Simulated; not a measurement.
# Magnetic state of Fe3Ge from several starts, part 2 of 2

A self-consistent run ends on one state, which hangs on the start. Several orders of Fe3Ge are therefore started and their energies compared.

Plane-wave spin-polarised DFT; first run at PBE; each input names its own settings.

So far, largest site moment (μB): step 2 (run 1 (ferro +++)) 2.24; step 3 (start 2: antiferro q=(0,1/2,1/2) +−+−+−) 2.16; step 4 (run 3 (antiferro q=(0,0,1/2) +−+−−+)) 2.09.

### Step 5. Start 4: antiferro q=(1/2,1/2,1/2) +−+−+−

Level of this step: PBE; plane-wave spin-polarised DFT, collinear, PAW, self-consistent single point; PAW set soft_1.

A self-consistent run from these starting moments shows which magnetic state they lead to.

The cell is doubled to 8 atoms to hold this order.

This run holds the same structure in another cell (a 3.661 → 7.321 Å, b 3.661 → 5.177 Å, c 7.321 → 5.177 Å, α 90.0 → 60.0°, β 90.0 → 45.0°, γ 90.0 → 45.0°).

input.yaml reads:

```yaml
crystal:
  lattice:
    - [7.32100104, 0.0, 0.0]
    - [3.66050052, 3.66050052, 0.0]
    - [3.66050052, 0.0, 3.66050052]
  atoms:
    - { symbol: Fe, position: [0.5, 0.5, 0.5], spin: 2.8 }
    - { symbol: Fe, position: [0.0, 0.5, 0.5], spin: -2.8 }
    - { symbol: Fe, position: [0.0, 0.5, 0.0], spin: 2.8 }
    - { symbol: Fe, position: [0.5, 0.5, 0.0], spin: -2.8 }
    - { symbol: Fe, position: [0.0, 0.0, 0.5], spin: 2.8 }
    - { symbol: Fe, position: [0.5, 0.0, 0.5], spin: -2.8 }
    - { symbol: Ge, position: [0.0, 0.0, 0.0] }
    - { symbol: Ge, position: [0.5, 0.0, 0.0] }
magnetization:
  spin_polarized: true
kpoints:
  mp_grid: { grid: [4, 8, 8] }
hamiltonian:
  xc: pbe
  pseudopotentials: { kind: paw, paw: { folder: soft_1 } }
scf:
  occupations: { method: fermi_dirac, width: 0.05 }
  lower_state_search: "off"
checkpoint:
  write: ground.run
  compress: false
  write_wavefunctions: false
  write_every: 100000
```

Run with:

```console
dft run input.yaml --threads 4 --pin off --max-ram 8192MiB --backend cpu --events-out ev --progress --plain --runs-dir out
```

Numbers of over 12 decimals in the logs are rounded to 6 here.

The program printed:

```text
[...]
Crystal: 8 atoms, lattice volume = 98.096 Å³
Basis set: ecut = 420 eV, 1917 PW (Γ)
Bands: 85, of which v1, the nominal top of the filled ones, is band 62 counted from 1 (61 counted from 0)
Symmetry: 12 space group operations
[...]
k-points: 35 of 256
[...]
Starting moments: Σ|m| = 16.8 μB on 6 of 8 sites
[...]
Per-site moments (μB) at R_I (Å): [(2.059523, 1.067700), (-2.059523, 1.067700), (2.059523, 1.067700), (-2.059523, 1.067700), (2.059523, 1.067700), (-2.059523, 1.067700), (0.00157951, 1.067700), (-0.00157951, 1.067700)]
Free energy (F): -35472.775776 eV
[...]
Internal energy: -35472.711109 eV  (E = F + TS)
E sigma→0 (E₀):  -35472.743443 eV
Entropy (-TS):   -0.064668 eV (-8.083 meV/atom)
Fermi energy:    17.415253 eV
[...]
[key lines of the parts left out:]
SCF converged after 17 iterations
Magnetization: 0.0000 μB (62.0000 up, 62.0000 down)
```

It took 9.6 s on 4 threads of Arm Neoverse V2, shared host; peak memory 0.75 GiB.

The run ends antiferromagnetic, with moments up to 2.06 μB, 109 meV an atom above the first run in free energy.

### Step 6. Start 5: ferri ++−

input.yaml, the sections that differ from step 5:

```yaml
crystal:
  lattice:
    - [3.66050052, 0.0, 0.0]
    - [0.0, 3.66050052, 0.0]
    - [0.0, 0.0, 3.66050052]
  atoms:
    - { symbol: Fe, position: [0.0, 0.5, 0.5], spin: 2.8 }
    - { symbol: Fe, position: [0.5, 0.5, 0.0], spin: 2.8 }
    - { symbol: Fe, position: [0.5, 0.0, 0.5], spin: -2.8 }
    - { symbol: Ge, position: [0.0, 0.0, 0.0] }
kpoints:
  mp_grid: { grid: [8, 8, 8] }
# magnetization, hamiltonian, scf, checkpoint: as in step 5
```

The program printed:

```text
[...]
Crystal: 4 atoms, lattice volume = 49.048 Å³
Basis set: ecut = 420 eV, 949 PW (Γ)
Bands: 43, of which v1, the nominal top of the filled ones, is band 31 counted from 1 (30 counted from 0)
Symmetry: 16 space group operations
[...]
k-points: 75 of 512
[...]
Starting moments: Σ|m| = 8.4 μB on 3 of 4 sites
[...]
Absolute magnetization: 6.4594 μB (∫|ρ↑−ρ↓|, with the PAW one-centre terms)
[...]
Per-site moments (μB) at R_I (Å): [(2.109083, 1.067700), (2.109083, 1.067700), (-1.979750, 1.067700), (-0.030321, 1.067700)]
Free energy (F): -17736.219546 eV
[...]
Internal energy: -17736.177584 eV  (E = F + TS)
E sigma→0 (E₀):  -17736.198565 eV
Entropy (-TS):   -0.041962 eV (-10.490 meV/atom)
Fermi energy:    17.634839 eV
[...]
[key lines of the parts left out:]
SCF converged after 27 iterations
Magnetization: 2.1887 μB (32.0943 up, 29.9057 down)
```

Elapsed: 13 s, on 4 threads; peak memory 0.5 GiB.

The run ends ferrimagnetic, with moments up to 2.11 μB, 151 meV an atom above the first run in free energy.

### Step 7. Start 6: antiferro q=(0,0,1/2) +−+−+−

The cell is doubled to 8 atoms to hold this order.

input.yaml, the sections that differ from step 6:

```yaml
crystal:
  lattice:
    - [3.66050052, 0.0, 0.0]
    - [0.0, 3.66050052, 0.0]
    - [0.0, 0.0, 7.32100104]
  atoms:
    - { symbol: Fe, position: [0.0, 0.5, 0.25], spin: 2.8 }
    - { symbol: Fe, position: [0.0, 0.5, 0.75], spin: -2.8 }
    - { symbol: Fe, position: [0.5, 0.5, 0.0], spin: 2.8 }
    - { symbol: Fe, position: [0.5, 0.5, 0.5], spin: -2.8 }
    - { symbol: Fe, position: [0.5, 0.0, 0.25], spin: 2.8 }
    - { symbol: Fe, position: [0.5, 0.0, 0.75], spin: -2.8 }
    - { symbol: Ge, position: [0.0, 0.0, 0.0] }
    - { symbol: Ge, position: [0.0, 0.0, 0.5] }
kpoints:
  mp_grid: { grid: [8, 8, 4] }
# magnetization, hamiltonian, scf, checkpoint: as in step 6
```

The program printed:

```text
[...]
Crystal: 8 atoms, lattice volume = 98.096 Å³
Basis set: ecut = 420 eV, 1921 PW (Γ)
Bands: 85, of which v1, the nominal top of the filled ones, is band 62 counted from 1 (61 counted from 0)
Symmetry: 8 space group operations
[...]
k-points: 45 of 256 (time reversal used)
[...]
Starting moments: Σ|m| = 16.8 μB on 6 of 8 sites
[...]
Per-site moments (μB) at R_I (Å): [(2.261045, 1.067700), (-2.261045, 1.067700), (2.099404, 1.067700), (-2.099404, 1.067700), (2.261045, 1.067700), (-2.261045, 1.067700), (-0.017453, 1.067700), (0.017453, 1.067700)]
Free energy (F): -35472.981874 eV
[...]
Internal energy: -35472.888246 eV  (E = F + TS)
E sigma→0 (E₀):  -35472.935060 eV
Entropy (-TS):   -0.093628 eV (-11.704 meV/atom)
Fermi energy:    17.569671 eV
[...]
[key lines of the parts left out:]
SCF converged after 20 iterations
Magnetization: 0.0000 μB (62.0000 up, 62.0000 down)
```

Wall time 19 s (4 threads); peak memory 0.71 GiB; 73 s of CPU time.

The run ends antiferromagnetic, with moments up to 2.26 μB, 83.2 meV an atom above the first run in free energy.

### Step 8. Ranking

Lowest of the starts tried; no proof of the ground state. Ranking, by row:

```tsv
typed order	final state	order kept	energy over the lowest (meV an atom)	energy (meV a magnetic atom)	largest moment (μB)	net moment (μB a cell)	atoms
ferro +++	ferromagnetic	yes	0	0	2.24	6.508	4
antiferro q=(0,0,1/2) +-+-+-	antiferromagnetic	yes	83.23	111	2.261	0	8
antiferro q=(1/2,1/2,1/2) +-+-+-	antiferromagnetic	yes	109	145.3	2.06	0	8
antiferro q=(0,1/2,1/2) +-+-+-	antiferromagnetic	yes	109.3	145.8	2.157	0	8
antiferro q=(0,0,1/2) +-+--+	antiferromagnetic	yes	147.3	196.4	2.088	0	8
ferri ++-	ferrimagnetic	yes	151.1	201.4	2.109	2.189	4
```

### Step 9. Against a Heisenberg model

Couplings from a run on the lowest state (constrained moments), the nearest shells, then any above a tenth of the largest J:

```tsv
pair	distance (Å)	mean J (meV)	range within the shell (meV)
Fe–Fe	2.59	23.4	0
Fe–Fe	3.66	-2.24	3.3
Fe–Fe	4.48	-0.821	0
Fe–Fe	5.18	-1.16	5.8
Fe–Fe	5.79	1.02	0
Fe–Fe	6.34	1.00	0
Fe–Fe	6.85	-0.501	0
Fe–Fe	7.32	-0.753	0.60
```

With E = −Σ J e·e over ordered pairs, summed pair by pair out to 7.77 Å, the orders cost (meV a magnetic atom):

```tsv
typed order	self-consistent	from the couplings
ferro +++	0.0	0.0
antiferro q=(0,0,1/2) +-+-+-	111.0	91.0
antiferro q=(1/2,1/2,1/2) +-+-+-	145.3	172.0
antiferro q=(0,1/2,1/2) +-+-+-	145.8	146.5
antiferro q=(0,0,1/2) +-+--+	196.4	251.9
ferri ++-	201.4	243.9
```

### Step 10. What came out

* lowest state found: ferromagnetic (typed ferro +++)
* largest site moment in that state: 2.24 μB
* net moment a cell in that state: 6.51 μB
* next state: antiferromagnetic, 111 meV a magnetic atom higher

**Reading.** Of the runs that finished, the ferromagnetic state from the start «ferro +++» lies lowest, with moments up to 2.24 μB, 111 meV a magnetic atom below the next, an antiferromagnetic state. The couplings rank the orders otherwise than the self-consistent runs; why was not tested.

To bear in mind: Only free energies at a smearing of 0.05 eV are compared; with states at the Fermi level the differences shift at zero width. Only 6 distinct collinear end states were compared; further patterns, canted and longer-period orders are not in the ranking. The cell is a computed entry of a database, at its computed volume; whether it is the phase that this substance takes at low temperature was not checked, so the results belong to this structure alone. The program's own search for lower states was off in the run that this rests on.

[Logs and program files are shortened in this print: banners, set-up blocks, solver, clock and traceback lines can be left out without a mark of their own.]

[Logs are printed without paths, hosts, clocks, repeated set-up lines and the standing remarks that a program may print on its own settings, such as how far it seeks lower states.]

[Hosts, paths, dates, database ids (printed as entryN), source tags and the programs' standing remarks are cut or masked in the printed files.]

[Where a cell is said to come from a database of computed structures, the database is the Materials Project.]
